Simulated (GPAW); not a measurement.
## How BaS absorbs and reflects light

Wanted: where BaS starts to absorb, how strongly, and its refractive index.

Program: GPAW 26.7.0. Level of theory: DFT, LDA, plane-wave PAW (GPAW data sets), scalar-relativistic, RPA, optical limit. Results are calculated unless marked as measured.

Most raw output is cut from this account.

## Step 1: The structure

The structure is cubic, space group Fm-3m (No. 225). The conventional cell has a = 6.388 Å, b = 6.388 Å, c = 6.388 Å, α = 90.00°, β = 90.00°, γ = 90.00°. Nearest to Ba lie 6 S at 3.19 Å. Nearest to S lie 6 Ba at 3.19 Å. Farther neighbours and most contacts between anions are not listed.

## Step 2: Ground state

The self-consistent density comes first; it also tells whether there is a gap, which decides the occupations and the need for a Drude term.

This step: DFT, LDA, plane-wave PAW (GPAW data sets), scalar-relativistic, ground state (GPAW 26.7.0).

Input file gs.py:

```python
from ase import Atoms
from ase.dft.bandgap import bandgap
from gpaw import GPAW, PW, FermiDirac

atoms = Atoms(['Ba', 'S'],
              cell=[[0.000000000000, 3.193750000000, 3.193750000000],
                    [3.193750000000, 0.000000000000, 3.193750000000],
                    [3.193750000000, 3.193750000000, 0.000000000000]],
              scaled_positions=[[0.000000000000, 0.000000000000, 0.000000000000],
                                [0.500000000000, 0.500000000000, 0.500000000000]],
              pbc=[True, True, True])
atoms.calc = GPAW(mode=PW(400), xc='LDA', kpts={'size': (6, 6, 6), 'gamma': True},
                  occupations=FermiDirac(0.05), maxiter=150, txt='gs.txt')
print('energy (eV)', atoms.get_potential_energy())
print('Fermi level (eV)', atoms.calc.get_fermi_level())
print('valence electrons', atoms.calc.get_number_of_electrons())
print('gap (eV)', bandgap(atoms.calc, output=None)[0])
print('direct gap (eV)', bandgap(atoms.calc, direct=True, output=None)[0])
atoms.calc.write('gs.gpw')
```

Launch:

```bash
> OMP_NUM_THREADS=1 python gs.py
```

Wall time 3.9 s (1 thread of Arm Neoverse V2, shared host); peak memory 0.13 GiB.

This step gave:

| Item | Value |
| --- | --- |
| energy | -11.14 eV |
| Fermi energy | 5.758 eV |
| gap on the k-mesh | 2.589 eV |
| direct gap on the mesh | 2.991 eV |
| electrons | 16 |

There is a gap, 2.59 eV on this mesh (points off the mesh can give less), so no carriers' term is needed.

## Step 3: Bands for the response

At the fixed density, many empty bands are solved on the mesh of the response, since the spectrum sums over them.

This step: DFT, LDA, plane-wave PAW (GPAW data sets), scalar-relativistic, bands at fixed density (GPAW 26.7.0).

Input file nscf.py:

```python
from ase.dft.bandgap import bandgap
from gpaw import GPAW, FermiDirac

calc = GPAW('gs.gpw').fixed_density(kpts={'size': (16, 16, 16), 'gamma': True}, nbands=46, convergence={'bands': 40},
                                    occupations=FermiDirac(0.001), txt='nscf.txt')
print('gap (eV)', bandgap(calc, output=None)[0])
print('direct gap (eV)', bandgap(calc, direct=True, output=None)[0])
print('top band over the Fermi level (eV)', min(calc.get_eigenvalues(kpt=k)[39] for k in range(len(calc.get_ibz_k_points()))) - calc.get_fermi_level())
calc.write('full.gpw', mode='all')
```

Launch:

```bash
> OMP_NUM_THREADS=1 python nscf.py
```

The job ended after 2.8 min (1 thread; peak memory 0.3 GiB).

Read-outs, printed or worked out from the files:

* gap on the k-mesh: 1.933 eV
* direct gap on the mesh: 2.068 eV

## Step 4: Dielectric function, RPA

Transitions between filled and empty bands, summed over the zone, give the optical response, so mesh, band count and broadening shape it.

The induced potential is part of this response.

This step: DFT, LDA, plane-wave PAW (GPAW data sets), scalar-relativistic, RPA, optical limit (GPAW 26.7.0).

Input file df.py:

```python
from gpaw.response.df import DielectricFunction

df = DielectricFunction('full.gpw', frequencies={'type': 'nonlinear', 'domega0': 0.03, 'omega2': 8},
                        ecut=50,
                        eta=0.1,
                        nbands=40,
                        txt='df.txt')
for direction in ['x']:
    df.get_dielectric_function(xc='RPA', direction=direction, filename=f'df_{direction}.csv')
```

Launch:

```bash
> OMP_NUM_THREADS=1 python df.py
```

It took 20 s on 1 thread; peak memory 0.31 GiB.

Numbers from this step:

* electronic dielectric constant ε∞, mean over x, y and z (by symmetry where fewer were run): 4.783
* main peak of Im epsilon, first axis: 6.565 eV

Some rows of df_x.csv (energy; Re and Im without local fields; Re and Im with them):

```text
0.000000, 5.602925, -0.000000, 4.783015, -0.000000
0.555532, 5.667468, 0.023994, 4.833325, 0.018687
1.143969, 5.905840, 0.061205, 5.018465, 0.047396
1.768324, 6.550177, 0.183309, 5.514295, 0.140236
2.431988, 7.093257, 1.704935, 5.927620, 1.279750
3.138794, 6.763770, 2.616268, 5.784515, 1.924741
3.893091, 6.132882, 4.071407, 5.452306, 3.242739
4.699832, 5.996642, 4.352040, 5.187889, 3.490104
5.564682, 4.699996, 7.189677, 4.466018, 5.697451
6.494155, 2.006725, 7.776451, 2.667385, 6.359511
7.495775, -0.890747, 5.368988, -0.284560, 4.972543
8.578281, -1.299331, 2.069224, -1.182192, 2.202532
9.751884, 0.085955, 1.371489, -0.256981, 1.264063
11.028587, 0.284232, 1.350438, 0.178073, 0.989805
12.422601, 1.011066, 0.840796, 0.637925, 0.560918
13.950874, 1.238714, 1.853209, 1.337903, 0.803969
15.633783, 0.925381, 1.611353, 0.845833, 1.252862
17.496047, 0.196624, 2.736186, 0.758651, 1.118289
19.567954, -0.473026, 0.836788, 0.153064, 1.144484
21.887015, -0.058849, 0.378869, 0.339387, 0.688610
24.500258, 0.204422, 0.201339, 0.405416, 0.498679
```

Values under the direct gap are tails of Lorentzian lines. The Im ε, E ∥ x by photon energy; read off at these points:

```
photon energy (eV)  Im ε, E ∥ x
               0.0            0
               1.0       0.0386
               2.0        0.341
               3.0         1.63
               4.0         2.95
               5.0         4.55
               6.0         6.18
               6.5         6.39
               7.0         5.47
               8.0         3.59
               9.0         1.98
              10.0         1.15
              11.0        1.000
              12.0        0.644
              13.0        0.544
              14.0        0.839
              15.0         1.27
              16.0         1.20
              17.0         1.11
              18.0         1.18
              19.0         1.45
              20.0        0.891
              21.0        0.825
              22.0        0.660
              23.0        0.769
              24.0        0.495
```

Re ε, E ∥ x against photon energy:

```
photon energy (eV)  Re ε, E ∥ x
                 0         4.78
                 1         4.96
                 2         5.92
                 3         5.71
                 4         5.33
                 5         4.97
                 6         3.07
                 7       0.0222
                 8        -1.21
                 9       -0.759
                10      -0.0596
                11        0.181
                12        0.467
                13        0.916
                14         1.36
                15         1.06
                16        0.826
                17        0.761
                18        0.783
                19        0.800
                20        0.302
                21        0.437
                22        0.368
                23        0.375
                24        0.372
```

The loss function −Im 1/ε at q → 0, E ∥ x has structure finer than the step of the table below, so its rows give means over 1 eV, whole bins alone (the curve runs from 0 to 25.0 eV). Peaks (eV: height): 11.5: 1.14, 21.9: 1.17, 23.6: 1.38.

Values under the direct gap are tails of Lorentzian lines. The loss function −Im 1/ε at q → 0, E ∥ x by energy loss; means over each step:

energy loss (eV), loss function −Im 1/ε at q → 0, E ∥ x and a bar:
```
        1       0.00 
        2       0.02 
        3       0.05 #
        4       0.07 ##
        5       0.10 ##
        6       0.13 ###
        7       0.18 ####
        8       0.26 ######
        9       0.49 ###########
       10       0.82 ###################
       11       1.01 #######################
       12       0.97 #######################
       13       0.48 ###########
       14       0.35 ########
       15       0.45 ##########
       16       0.56 #############
       17       0.60 ##############
       18       0.61 ##############
       19       0.61 ##############
       20       0.98 #######################
       21       1.00 #######################
       22       1.11 ##########################
       23       1.11 ##########################
       24       1.29 ##############################
```

Table of refractive index n and extinction k by photon energy:

```
photon energy (eV)      n        k
                 0   2.19        0
                 1   2.23  0.00867
                 2   2.43   0.0701
                 3   2.41    0.338
                 4   2.39    0.616
                 5   2.42    0.941
                 6   2.23     1.38
                 7   1.66     1.65
                 8   1.14     1.58
                 9  0.825     1.20
                10  0.739    0.778
                11  0.774    0.646
                12  0.795    0.405
                13  0.995    0.273
                14   1.22    0.345
                15   1.17    0.544
                16   1.07    0.563
                17   1.03    0.542
                18   1.05    0.562
                19   1.11    0.653
                20  0.788    0.565
                21  0.828    0.498
                22  0.750    0.440
                23  0.784    0.490
                24  0.704    0.352
```

The reflectivity at normal incidence, E ∥ x has structure finer than the step of the table below, so its rows give means over 0.5 eV, whole bins alone (the curve runs from 0 to 25.0 eV). Peaks (eV: height): 8.15: 37.8, 9.15: 32.6, 19.33: 14.3.

The reflectivity at normal incidence, E ∥ x by photon energy; means over each step:

photon energy (eV), reflectivity at normal incidence, E ∥ x (%) and a bar:
```
      0.5       14.0 ###########
      1.0       14.5 ###########
      1.5       15.4 ############
      2.0       17.4 ##############
      2.5       18.1 ##############
      3.0       18.1 ##############
      3.5       19.2 ###############
      4.0       20.0 ################
      4.5       20.7 #################
      5.0       22.7 ##################
      5.5       25.3 #####################
      6.0       26.9 ######################
      6.5       28.6 #######################
      7.0       32.1 ##########################
      7.5       33.0 ###########################
      8.0       36.1 ##############################
      8.5       34.3 ############################
      9.0       30.3 #########################
      9.5       25.2 ####################
     10.0       19.5 ###############
     10.5       15.4 ############
     11.0       13.0 ##########
     11.5        9.8 #######
     12.0        6.0 ####
     12.5        3.0 #
     13.0        1.8 
     13.5        2.3 
     14.0        3.4 #
     14.5        5.5 ###
     15.0        6.5 ####
     15.5        7.3 #####
     16.0        7.1 #####
     16.5        6.9 ####
     17.0        6.6 ####
     17.5        6.5 ####
     18.0        7.0 #####
     18.5        6.8 ####
     19.0        9.7 #######
     19.5       13.9 ###########
     20.0       10.7 ########
     20.5        9.1 ######
     21.0        7.9 #####
     21.5        8.8 ######
     22.0        7.9 #####
     22.5        6.6 ####
     23.0        8.1 ######
     23.5        8.9 ######
     24.0        7.1 #####
     24.5        6.2 ####
```

From ε follow the optical constants at some laser and lamp lines:

```
wavelength (nm)     n      k  R (%)     1/α
           1550  2.21  0.006   14.2   19 µm
           1064  2.24  0.011   14.7  7.8 µm
            450  2.42  0.343   18.0  105 nm
            405  2.44  0.352   18.4   92 nm
            365  2.46  0.441   19.1   66 nm
            308  2.40  0.612   19.5   40 nm
            193  2.15  1.333   26.5   12 nm
```

Below the direct gap, k and the depth come from the tails of the Lorentzian lines, not from transitions.

Rows near the edge hang on the gap, which this functional as a rule makes too small, and phonon-assisted absorption is left out.

## Step 5: What came out

```yaml
electronic_dielectric_constant_eps_infinity_mean_over_x_y_and_z_by_symmetry_where_fewer_were_run_rpa: 4.78
main_peak_of_im_epsilon_first_axis: 6.57 eV
```

In words: At this level (LDA, RPA) BaS has ε∞ = 4.78 and n = 2.21 at 1550 nm, and Im ε peaks at 6.6 eV. On the mesh the gap is 1.93 eV and the least direct gap 2.07 eV, so on this mesh the band edges lie at different points. Local fields change the static value along x from 5.60 to 4.78 (-15 %). Distinct maxima of Im ε, read by a parabola through the highest points, lie at 4.98 eV (4.6), 5.64 eV (5.9), 6.01 eV (6.2) and 6.57 eV (6.7). Excitons and phonon-assisted transitions are missing; LDA gaps are as a rule too small, which pulls the onset down and ε∞ up. Spin-orbit coupling is left out although heavy atoms are present. The sum runs over mesh points, so small or evenly spaced maxima can still be ripples of the mesh.

[Machine, clock and banner lines and Python warnings are left out of the logs.]

[Logs are printed without paths, hosts, clocks, repeated set-up lines and the standing remarks that a program may print on its own settings, such as how far it seeks lower states.]

[Hosts, paths, dates, database ids (printed as entryN), source tags and the programs' standing remarks are cut or masked in the printed files.]
